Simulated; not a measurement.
# The gap of GeSe (Pnma): a ladder of methods and an error budget

Wanted: the gap of GeSe (Pnma) by functionals, hybrids and G0W0, carried to the basis limit, with what remains uncertain.

Program: an electronic-structure code. Level of theory: density functionals, hybrids, G0W0, plane waves, PAW. Results are calculated unless marked as measured.

The database entry behind the starting cell differs from later determinations by our own check (about 0.3 % short), so it need not match the best structure at ambient conditions.

### Step 1. The structure

The structure is orthorhombic, space group Pnma (No. 62). Conventional cell: a = 10.790 Å, b = 3.820 Å, c = 4.380 Å, α = 90.00°, β = 90.00°, γ = 90.00°. Nearest to Ge lie 3 Se at 2.54 to 2.58 Å. Se has 3 Ge at 2.54 to 2.58 Å nearest. Farther neighbours and most contacts between anions are not listed.

As a file:

```cif
data_structure
_symmetry_space_group_name_H-M 'Pnma'
_symmetry_Int_Tables_number 62
_cell_length_a 10.7900
_cell_length_b 3.8200
_cell_length_c 4.3800
_cell_angle_alpha 90.000
_cell_angle_beta 90.000
_cell_angle_gamma 90.000
_cell_volume 180.53
loop_
_atom_site_label
_atom_site_type_symbol
_atom_site_symmetry_multiplicity
_atom_site_Wyckoff_symbol
_atom_site_fract_x
_atom_site_fract_y
_atom_site_fract_z
_atom_site_occupancy
Ge1 Ge 4 c 0.12100 0.75000 0.89400 1
Se1 Se 4 c 0.85200 0.75000 0.49700 1
```

The cell and positions come from the Crystallography Open Database and are kept as given unless a step says otherwise. The default PAW set here is soft_2. Its files were made with PBE.

### Step 2. PBE bands

The cheap functional maps the bands first; the places of the edges decide which points the dearer methods must see.

This step: DFT, PBE, plane waves, PAW.

File input.yaml:

```yaml
crystal:
  lattice:
    - [10.79, 0.0, 0.0]
    - [0.0, 3.82, 0.0]
    - [0.0, 0.0, 4.38]
  atoms:
    - { symbol: Ge, position: [0.121, 0.75, 0.894] }
    - { symbol: Ge, position: [0.621, 0.75, 0.606] }
    - { symbol: Ge, position: [0.379, 0.25, 0.394] }
    - { symbol: Ge, position: [0.879, 0.25, 0.106] }
    - { symbol: Se, position: [0.852, 0.75, 0.497] }
    - { symbol: Se, position: [0.352, 0.75, 0.003] }
    - { symbol: Se, position: [0.648, 0.25, 0.997] }
    - { symbol: Se, position: [0.148, 0.25, 0.503] }
kpoints:
  mp_grid: { grid: [2, 6, 6] }
  band_path:
    path:
      - [[0.0, 0.0, 0.0], [0.5, 0.0, 0.0], [0.5, 0.5, 0.0], [0.0, 0.5, 0.0], [0.0, 0.0, 0.0], [0.0, 0.0, 0.5], [0.5, 0.0, 0.5], [0.5, 0.5, 0.5], [0.0, 0.5, 0.5], [0.0, 0.0, 0.5]]
      - [[0.5, 0.0, 0.0], [0.5, 0.0, 0.5]]
      - [[0.0, 0.5, 0.0], [0.0, 0.5, 0.5]]
      - [[0.5, 0.5, 0.0], [0.5, 0.5, 0.5]]
    npoints: 10
hamiltonian:
  xc: pbe
scf:
  occupations: { method: fermi_dirac, width: 0.02 }
  n_extra_bands: 6
output:
  eigenvalues: true
  write_density: true
  write_potential: true
  elf: true
  volumetric_format: npy
```

Command:

```sh
$ dft run input.yaml --threads 3 --pin off --max-ram 92160MiB --backend cuda --events-out ev --progress --plain --runs-dir out --devices 1 --max-vram 13GiB  # rebuilt from the run's record
```

Numbers of over 12 decimals in the logs are rounded to 6 here.

What it wrote:

```text
scf.n_extra_bands = 6 over 60 filled bands (N_el = 120.0): the run solves 66 bands
GPUs: using 1 of 1 available (devices: 1).
Engine: dft, x86_64-unknown-linux-gnu
Pseudopotentials: kind: paw
Pseudopotential: Ge, paw, valence charge 14, recommended cutoff 420 eV (normal), Ge.paw
Pseudopotential: Se, paw, valence charge 16, recommended cutoff 420 eV (normal), Se.paw
Functional definition: PBE
  parameter kappa = 0.804
  parameter beta = 0.066725
  exchange = pbe_x(kappa = kappa, mu = beta*pi^2/3)
  correlation = pbe_c(beta = beta)
device memory: the entry about to start is reckoned to put 4.2 GiB on a device that reports 62.2 GiB free (of which the cap on the GPU budget leaves the run 13.0 GiB)
GPU FFT provider: cuFFT
GPU libraries: cuBLAS 13.8.2, cuFFT 12.4.0, cuSOLVER 12.3.4
Crystal: 8 atoms, lattice volume = 180.534 Å³
Basis set: ecut = 420 eV, 3547 PW (Γ)
Bands: 66, of which v1, the nominal top of the filled ones, is band 60 counted from 1 (59 counted from 0)
Symmetry: 8 space group operations
Space group: Pnma (ITA 62), of the structure as read, at distance tolerance 5.7e-5 Å
k-points: 32 of 72
Non-local potential: Ge, projectors of the file, l = 0: 2, l = 1: 2, l = 2: 3, l = 3: 1
Non-local potential: Se, projectors of the file, l = 0: 2, l = 1: 2, l = 2: 3, l = 3: 1
PAW form: soft (Blöchl's): semilocal exchange-correlation on the pseudo side does not see the compensation charge
PAW one-centre angular grid: Ge, 590 points (default); XC on 64 Gauss nodes
PAW one-centre angular grid: Se, 590 points (default); XC on 64 Gauss nodes
Initial density: superposition of atomic densities (neutral atoms: chi_scale 0, normalization atom), corrected by the library's trained network
Initial wavefunctions: pseudopotential atomic-orbital guess
GPU buffer pool allocated for 60750 grid points (all kernels)
GPU transforms: local potential and band sums: pruned to the plane-wave sphere, on 75×25×30
Functional: x = pbe(κ = 0.804, μ = 0.219515), c = pbe(β = 0.066725)
SCF iter   1: F=—  HF=-39057.913033 eV  |F-HF|=—  |Δ(HF+E_count)|=         —  Δρ=1.33e-3  dr2=3.76e-3  ethr=1.77e-3  ⟨swp⟩=6.1  Hψ=7519  notcnv=0
preconditioner: auto → Resta (q_TF=auto, 2.549 Å⁻¹)  ε∞=3.0  [insulator: Δε(μ)=0.636 eV  Ē_g=17.654 eV  σ=0.020 eV  W_gap=1.00  n_scr=56 (ndim 8)  ℏωp=24.7 eV  f_vac=0.000  D(μ)=0.00/eV (n_scr^D=0)  ε∞_Penn≈3.0]
SCF iter   2: F=—  HF=-39057.911736 eV  |F-HF|=—  |Δ(HF+E_count)|=   1.30e-3  Δρ=7.10e-4  dr2=8.69e-4  ethr=3.13e-6  ⟨swp⟩=2.0  Hψ=4564  notcnv=0  defer=39
SCF iter   3: F=—  HF=-39057.912285 eV  |F-HF|=—  |Δ(HF+E_count)|=   5.49e-4  Δρ=2.05e-4  dr2=7.34e-5  ethr=7.24e-7  ⟨swp⟩=2.0  Hψ=3981  notcnv=0  defer=41
SCF iter   4: F=—  HF=-39057.912394 eV  |F-HF|=—  |Δ(HF+E_count)|=   1.09e-4  Δρ=8.59e-5  dr2=1.27e-5  ethr=6.12e-8  ⟨swp⟩=2.0  Hψ=3975  notcnv=0  defer=41
SCF iter   5: F=—  HF=-39057.912404 eV  |F-HF|=—  |Δ(HF+E_count)|=   9.81e-6  Δρ=2.11e-5  dr2=8.93e-7  ethr=1.06e-8  ⟨swp⟩=2.0  Hψ=2735  notcnv=0  defer=41
SCF iter   6: F=—  HF=-39057.912405 eV  |F-HF|=—  |Δ(HF+E_count)|=   6.54e-7  Δρ=9.24e-6  dr2=1.18e-7  ethr=7.45e-10  ⟨swp⟩=2.0  Hψ=3933  notcnv=0  defer=41
SCF iter   7: F=-39057.912405 eV  HF=-39057.912405 eV  |F-HF|=1.07e-8  |Δ(HF+E_count)|=   9.19e-8  Δρ=3.28e-6  dr2=1.35e-8  ethr=8.33e-11  ⟨swp⟩=6.2  Hψ=5883  notcnv=0
SCF 1 converged in 7 iterations: F = -39057.912405 eV  dr2 = 1.35e-8
[...]
device memory: the entry about to start is reckoned to put 3.6 GiB on a device that reports 61.7 GiB free (of which the cap on the GPU budget leaves the run 13.0 GiB)
NSCF: frozen V_eff on 124 k-points
SCF converged after 7 iterations
Free energy (F): -39057.912405 eV
Harris-Foulkes:  -39057.912405 eV  (|F-HF|=1.07e-8)
Internal energy: -39057.912405 eV  (E = F + TS)
E sigma→0 (E₀):  -39057.912405 eV
Fermi energy:    9.219342 eV
--- Per-component energies (eV) ---
  E_band       = -2050.704404
  E_kinetic    = 914.136867
  E_local      = -18633.641081  (includes V_loc(G=0)·N_el)
  E_nonlocal   = -725.160863
  E_hartree    = 8692.676014
  E_xc         = -719.385561
  E_vxc        = -650.638902  (∫ρ·V_xc dr)
  E_paw        = -15705.626280  (= ΣΔE_a)
  E_vpaw       = -340.756987  (= ΣTr[D̂ρ^β])
  E_aug_tail   = -0.001201  (compensation charges beyond the density's cutoff)
  E_ewald      = -12880.910302
  E_smearing   = -0.000000  (= −TS)
  E_closure    = -0.000000  (closes the sum)
  Σ components = -39057.912405   (vs F -39057.912405, Δ=0.00e0)
--- Band table (eV; the first three rows and the last of 32) ---
  k-point 0: bands = [... 56 lower, 7.5562, 7.7846, 8.0652, 8.7974, 9.5305, 11.5433, 11.6339, 11.6556, ... 2 higher]
  k-point 1: bands = [... 56 lower, 7.5495, 7.5908, 8.2485, 8.7089, 9.6775, 10.9821, 11.5239, 11.6550, ... 2 higher]
  k-point 2: bands = [... 56 lower, 7.4027, 8.3459, 8.3940, 8.8943, 9.9987, 10.3011, 10.4964, 10.9717, ... 2 higher]
  k-point 31: bands = [... 56 lower, 7.3891, 7.3891, 7.3891, 7.3891, 11.4494, 11.4494, 11.4494, 11.4494, ... 2 higher]
```

The job ended after 4.3 s (1 × NVIDIA H100 80GB HBM3 (shared by 6 runs) with 3 threads of AMD EPYC 7R13 (Zen 3), shared host; peak memory 1.1 GiB; 6.9 s of CPU time).

This step gave:

- filled bands: 60
- gap: 0.6361 eV
- valence top at: k = (0.000, 0.000, 0.333)
- conduction bottom at: Γ
- least direct gap: 0.7331 eV

The gap is indirect, with the least direct gap 0.10 eV higher.

The electronic bands at the labelled points (eV, zero at the top of the highest nominally filled band):

| point | band 57 | band 58 | band 59 | band 60 | band 61 | band 62 | band 63 | band 64 |
| --- | --- | --- | --- | --- | --- | --- | --- | --- |
| Γ | -1.34 | -1.11 | -0.83 | -0.10 | 0.64 | 2.65 | 2.74 | 2.76 |
| halfway | -1.69 | -1.42 | -0.70 | -0.17 | 1.42 | 2.44 | 2.56 | 2.86 |
| X | -1.65 | -1.65 | -0.41 | -0.41 | 2.35 | 2.35 | 2.51 | 2.51 |
| halfway | -1.79 | -1.79 | -0.51 | -0.51 | 1.53 | 1.53 | 2.48 | 2.48 |
| S | -1.62 | -1.62 | -1.62 | -1.62 | 1.48 | 1.48 | 1.48 | 1.48 |
| halfway | -1.54 | -1.54 | -1.47 | -1.47 | 1.28 | 1.28 | 1.35 | 1.35 |
| Y | -1.49 | -1.49 | -1.23 | -1.23 | 1.14 | 1.14 | 1.22 | 1.22 |
| halfway | -1.65 | -0.79 | -0.77 | -0.58 | 1.09 | 1.16 | 1.99 | 2.52 |
| Γ | -1.34 | -1.11 | -0.83 | -0.10 | 0.64 | 2.65 | 2.74 | 2.76 |
| halfway | -1.39 | -1.02 | -0.34 | -0.23 | 1.04 | 1.52 | 2.09 | 2.41 |
| Z | -1.01 | -1.01 | -0.40 | -0.40 | 1.34 | 1.34 | 2.09 | 2.09 |
| halfway | -0.78 | -0.78 | -0.42 | -0.42 | 1.34 | 1.34 | 2.12 | 2.12 |
| U | -0.65 | -0.65 | -0.49 | -0.49 | 1.39 | 1.39 | 2.06 | 2.06 |
| halfway | -1.65 | -1.65 | -1.23 | -1.23 | 2.76 | 2.76 | 3.32 | 3.32 |
| R | -1.51 | -1.51 | -1.51 | -1.51 | 2.56 | 2.56 | 2.56 | 2.56 |
| halfway | -1.96 | -1.96 | -1.45 | -1.45 | 2.67 | 2.67 | 2.97 | 2.97 |
| T | -2.28 | -2.28 | -1.57 | -1.57 | 2.96 | 2.96 | 3.27 | 3.27 |
| halfway | -1.63 | -1.63 | -0.82 | -0.82 | 1.74 | 1.74 | 3.33 | 3.33 |
| Z | -1.01 | -1.01 | -0.40 | -0.40 | 1.34 | 1.34 | 2.09 | 2.09 |
| jump to X | -1.65 | -1.65 | -0.41 | -0.41 | 2.35 | 2.35 | 2.51 | 2.51 |
| halfway | -1.33 | -1.33 | -0.63 | -0.63 | 1.95 | 1.95 | 2.56 | 2.56 |
| U | -0.65 | -0.65 | -0.49 | -0.49 | 1.39 | 1.39 | 2.06 | 2.06 |
| jump to Y | -1.49 | -1.49 | -1.23 | -1.23 | 1.14 | 1.14 | 1.22 | 1.22 |
| halfway | -2.09 | -2.09 | -1.04 | -1.04 | 1.48 | 1.48 | 2.90 | 2.90 |
| T | -2.28 | -2.28 | -1.57 | -1.57 | 2.96 | 2.96 | 3.27 | 3.27 |
| jump to S | -1.62 | -1.62 | -1.62 | -1.62 | 1.48 | 1.48 | 1.48 | 1.48 |

Valence density in the ac plane at fractional y = 0.250, with atoms of Ge and Se within 0.2 Å of it. It is the smooth field of the valence electrons, not physical close to the nuclei.

Ten steps, logarithmic in the rise over the least value, from '_' (0 e/Å³) to '@' (40 e/Å³), each cell a mean:
```
________________________________..::**%%##--........::::..__
__________________________________..--==--::..______________
______......________________________........________________
____..::--::..______________________________________________
____::==**++--..____........________________________________
__..--**@@%%==::....--====::________________________________
__..::++%%##--....::**@@##--..______________________________
____..--==--::....::**@@##--..______________________..______
______........____..--++==::__________....______..::--::..__
____________________......________..::::::........++##**::..
________________________________..::==**++--....::##@@%%--..
________________________________..--**@@%%==::..::++##**::..
```
Columns run along a (10.8 Å), rows up along c (4.4 Å). Atoms in or near the plane, at fractional coordinates: Ge at (0.38, 0.39), Ge at (0.88, 0.11), Se at (0.65, 0.00), Se at (0.15, 0.50).

ELF in the ac plane at fractional y = 0.250, with atoms of Ge and Se within 0.2 Å of it. It is the smooth field of the valence electrons, not physical close to the nuclei.

Values, 7 rows by 16 columns, each cell a mean:
```
0.16 0.10 0.17 0.10 0.04 0.05 0.05 0.04 0.42 0.72 0.46 0.70 0.53 0.41 0.54 0.63
0.11 0.44 0.63 0.50 0.16 0.12 0.20 0.12 0.15 0.52 0.67 0.57 0.21 0.17 0.30 0.18
0.37 0.71 0.56 0.70 0.48 0.40 0.56 0.58 0.13 0.13 0.24 0.15 0.04 0.05 0.05 0.03
0.51 0.75 0.30 0.70 0.59 0.25 0.20 0.60 0.29 0.05 0.05 0.04 0.05 0.12 0.12 0.07
0.33 0.80 0.76 0.73 0.44 0.18 0.11 0.47 0.23 0.28 0.42 0.25 0.15 0.25 0.30 0.23
0.21 0.38 0.53 0.34 0.19 0.26 0.31 0.28 0.29 0.77 0.79 0.69 0.40 0.20 0.15 0.45
0.31 0.06 0.06 0.04 0.06 0.15 0.15 0.08 0.50 0.77 0.37 0.71 0.58 0.21 0.13 0.57
```
Columns run along a (10.8 Å), rows up along c (4.4 Å). Atoms in or near the plane, at fractional coordinates: Ge at (0.38, 0.39), Ge at (0.88, 0.11), Se at (0.65, 0.00), Se at (0.15, 0.50).

### Step 3. LDA

Another semilocal functional, at almost no cost, to see the spread among them.

This step: DFT, LDA, plane waves, PAW.

File input.yaml:

```yaml
crystal:
  lattice:
    - [10.79, 0.0, 0.0]
    - [0.0, 3.82, 0.0]
    - [0.0, 0.0, 4.38]
  atoms:
    - { symbol: Ge, position: [0.121, 0.75, 0.894] }
    - { symbol: Ge, position: [0.621, 0.75, 0.606] }
    - { symbol: Ge, position: [0.379, 0.25, 0.394] }
    - { symbol: Ge, position: [0.879, 0.25, 0.106] }
    - { symbol: Se, position: [0.852, 0.75, 0.497] }
    - { symbol: Se, position: [0.352, 0.75, 0.003] }
    - { symbol: Se, position: [0.648, 0.25, 0.997] }
    - { symbol: Se, position: [0.148, 0.25, 0.503] }
kpoints:
  mp_grid: { grid: [2, 6, 6] }
  band_path:
    path:
      - [0.0, 0.0, 0.0]
      - [0.5, 0.0, 0.0]
      - [0.5, 0.5, 0.0]
      - [0.0, 0.5, 0.0]
      - [0.0, 0.0, 0.5]
      - [0.5, 0.0, 0.5]
      - [0.5, 0.5, 0.5]
      - [0.0, 0.5, 0.5]
      - [0.0, 0.0, 0.3333333333]
    npoints: 1
hamiltonian:
  xc: lda
scf:
  occupations: { method: fixed }
  n_extra_bands: 6
output:
  eigenvalues: true
```

What it wrote:

```text
[...]
GPUs: using 1 of 1 available (devices: 1).
[...]
GPU FFT provider: cuFFT
GPU libraries: cuBLAS 13.8.2, cuFFT 12.4.0, cuSOLVER 12.3.4
Crystal: 8 atoms, lattice volume = 180.534 Å³
Basis set: ecut = 420 eV, 3547 PW (Γ)
Bands: 66, of which v1, the nominal top of the filled ones, is band 60 counted from 1 (59 counted from 0)
Symmetry: 8 space group operations
[...]
k-points: 32 of 72
[...]
--- Band table (eV; the first three rows and the last of 32) ---
  k-point 0: bands = [... 56 lower, 7.2646, 7.4542, 7.7458, 8.4659, 9.1473, 11.1818, 11.2526, 11.2597, ... 2 higher]
  k-point 1: bands = [... 56 lower, 7.2595, 7.2699, 7.9072, 8.3826, 9.2890, 10.5865, 11.1510, 11.2744, ... 2 higher]
  k-point 2: bands = [... 56 lower, 7.1143, 8.0141, 8.0469, 8.5683, 9.5854, 9.9109, 10.1071, 10.6108, ... 2 higher]
  k-point 31: bands = [... 56 lower, 7.0736, 7.0736, 7.0736, 7.0736, 11.0714, 11.0714, 11.0714, 11.0714, ... 2 higher]
[key lines of the parts left out:]
SCF converged after 7 iterations
Free energy (F): -38397.595358 eV
Fermi energy:    8.568299 eV
```

It took 9.2 s on 1 × NVIDIA H100 80GB HBM3 (shared by 6 runs) with 3 threads; peak memory 0.95 GiB; 21 s of CPU time.

This step gave:

* gap: 0.5790 eV
* valence top at: k = (0.000, 0.000, 0.333)
* conduction bottom at: Γ
* least direct gap: 0.6814 eV

The gap stands −0.06 eV against PBE.

### Step 4. PBEsol

This step: DFT, PBEsol, plane waves, PAW.

input.yaml, as its differences from that of step 3:

```diff
@@ -29,3 +29,3 @@
 hamiltonian:
-  xc: lda
+  xc: pbesol
 scf:
```

What it wrote:

```text
[...]
GPUs: using 1 of 1 available (devices: 1).
[...]
GPU FFT provider: cuFFT
GPU libraries: cuBLAS 13.8.2, cuFFT 12.4.0, cuSOLVER 12.3.4
Crystal: 8 atoms, lattice volume = 180.534 Å³
Basis set: ecut = 420 eV, 3547 PW (Γ)
Bands: 66, of which v1, the nominal top of the filled ones, is band 60 counted from 1 (59 counted from 0)
Symmetry: 8 space group operations
[...]
k-points: 32 of 72
[...]
--- Band table (eV; the first three rows and the last of 32) ---
  k-point 0: bands = [... 56 lower, 7.4341, 7.6482, 7.9283, 8.6659, 9.3454, 11.3418, 11.4226, 11.4746, ... 2 higher]
  k-point 1: bands = [... 56 lower, 7.4276, 7.4503, 8.1135, 8.5800, 9.4888, 10.7972, 11.3511, 11.4552, ... 2 higher]
  k-point 2: bands = [... 56 lower, 7.2793, 8.2133, 8.2556, 8.7672, 9.8007, 10.1150, 10.3126, 10.8093, ... 2 higher]
  k-point 31: bands = [... 56 lower, 7.2566, 7.2566, 7.2566, 7.2566, 11.2574, 11.2574, 11.2574, 11.2574, ... 2 higher]
[key lines of the parts left out:]
SCF converged after 7 iterations
Free energy (F): -38712.619571 eV
Fermi energy:    8.767168 eV
```

Run time: 9.7 s. Hardware: 1 × NVIDIA H100 80GB HBM3 (shared by 6 runs) with 3 threads; peak memory 0.94 GiB; 14 s of CPU time.

Numbers from this step:

- gap: 0.5782 eV
- valence top at: k = (0.000, 0.000, 0.333)
- conduction bottom at: Γ
- least direct gap: 0.6796 eV

The gap stands −0.06 eV against PBE.

### Step 5. PBE+SOC

Spin-orbit coupling can split or shift the edges; a non-collinear run measures by how much.

This step: DFT, PBE with spin-orbit coupling, plane waves, PAW.

input.yaml, as its differences from that of step 4:

```diff
@@ -29,6 +29,9 @@
 hamiltonian:
-  xc: pbesol
+  xc: pbe
 scf:
-  occupations: { method: fixed }
-  n_extra_bands: 6
+  occupations: { method: fermi_dirac, width: 0.02 }
+  n_extra_bands: 12
+magnetization:
+  noncollinear: true
+  spin_orbit: true
 output:
```

What it wrote:

```text
[...]
GPUs: using 1 of 1 available (devices: 1).
[...]
non-collinear run that drives no moment, with spin-orbit: no starting moment large enough to seed its density (crystal.atoms[].spin), no starting occupations that ask for one, no magnetisation constraint and no magnetic field, so the semilocal B_xc is pinned to zero
[...]
GPU FFT provider: cuFFT
[...]
k-point 0: bands = [... 116 lower, 8.0827, 8.0827, 8.8149, 8.8149, 9.5259, 9.5259, 11.5344, 11.5344, ... 8 higher]
  k-point 1: bands = [... 116 lower, 8.2466, 8.2466, 8.7354, 8.7354, 9.6711, 9.6711, 10.9791, 10.9791, ... 8 higher]
  k-point 2: bands = [... 116 lower, 8.4143, 8.4143, 8.9133, 8.9133, 9.9874, 9.9874, 10.3070, 10.3070, ... 8 higher]
  k-point 31: bands = [... 116 lower, 7.4306, 7.4306, 7.4306, 7.4306, 11.4226, 11.4226, 11.4226, 11.4226, ... 8 higher]
[key lines of the parts left out:]
SCF converged after 9 iterations
Magnetization: |M| = 0.0000 μB,  M = (+0.0000, +0.0000, +0.0000) μB
Free energy (F): -39058.963579 eV
Fermi energy:    9.226532 eV
```

It took 12 s on 1 × NVIDIA H100 80GB HBM3 (shared by 6 runs) with 3 threads; peak memory 1.2 GiB.

Numbers from this step:

```
gap                  : 0.6126 eV
valence top at       : k = (0.000, 0.000, 0.333)
conduction bottom at : Γ
least direct gap     : 0.7109 eV
```

The gap stands −0.02 eV against PBE.

### Step 6. HSE06

The screened hybrid is the usual rung above semilocal functionals: a quarter of exact exchange, cut off beyond a few ångström.

This step: DFT, HSE06, plane waves, PAW.

input.yaml, as its differences from that of step 5:

```diff
@@ -15,3 +15,3 @@
 kpoints:
-  mp_grid: { grid: [2, 6, 6] }
+  mp_grid: { grid: [2, 4, 4] }
   band_path:
@@ -29,9 +29,6 @@
 hamiltonian:
-  xc: pbe
+  xc: hse06
 scf:
-  occupations: { method: fermi_dirac, width: 0.02 }
-  n_extra_bands: 12
-magnetization:
-  noncollinear: true
-  spin_orbit: true
+  occupations: { method: fixed }
+  n_extra_bands: 6
 output:
```

What it wrote:

```text
[...]
GPUs: using 1 of 1 available (devices: 1).
[...]
davidson cushion auto → on  (no smearing: the cushion is to keep the highest requested band from converging to the state above it; pin scf.eigensolver.cushion to override)
[...]
GPU FFT provider: cuFFT
GPU libraries: cuBLAS 13.8.2, cuFFT 12.4.0, cuSOLVER 12.3.4
Crystal: 8 atoms, lattice volume = 180.534 Å³
Basis set: ecut = 420 eV, 3547 PW (Γ)
[...]
Fermi energy:    8.459044 eV
[...]
--- Band table (eV; the first three rows and the last of 18) ---
  k-point 0: bands = [... 56 lower, 7.0263, 7.3243, 7.5991, 8.4590, 9.7028, 11.7912, 11.9261, 12.0390, ... 2 higher]
  k-point 1: bands = [... 56 lower, 6.9683, 7.4694, 8.1890, 8.3467, 10.1462, 10.6623, 11.2491, 11.6031, ... 2 higher]
  k-point 2: bands = [... 56 lower, 7.5773, 7.5773, 8.2246, 8.2246, 10.4321, 10.4321, 11.2496, 11.2496, ... 2 higher]
  k-point 17: bands = [... 56 lower, 6.8534, 6.8534, 6.8534, 6.8534, 11.7366, 11.7366, 11.7366, 11.7366, ... 2 higher]
[key lines of the parts left out:]
Free energy (F): -39066.972655 eV
```

It took 39 s on 1 × NVIDIA H100 80GB HBM3 (shared by 6 runs) with 3 threads; peak memory 1.6 GiB.

Numbers from this step:

| Quantity | Value |
| --- | --- |
| gap | 1.128 eV |
| valence top at | k = (0.000, 0.000, 0.333) |
| conduction bottom at | Γ |
| least direct gap | 1.244 eV |

The gap stands +0.49 eV against PBE.

(Part 1 of 3 ends here.)

[Paths, hosts, dates, memory and timing lines, banners, echoed tables and standing remarks are left out of the program output.]

[Logs are printed without paths, hosts, clocks, repeated set-up lines and the standing remarks that a program may print on its own settings, such as how far it seeks lower states.]

[Runs of the session that timed out or met a known fault of the program may be left out.]

[Cells called generated may have been cut or substituted from an entry of the Crystallography Open Database or the Materials Project.]

[Hosts, paths, dates, database ids (printed as entryN), source tags and the programs' standing remarks are cut or masked in the printed files.]
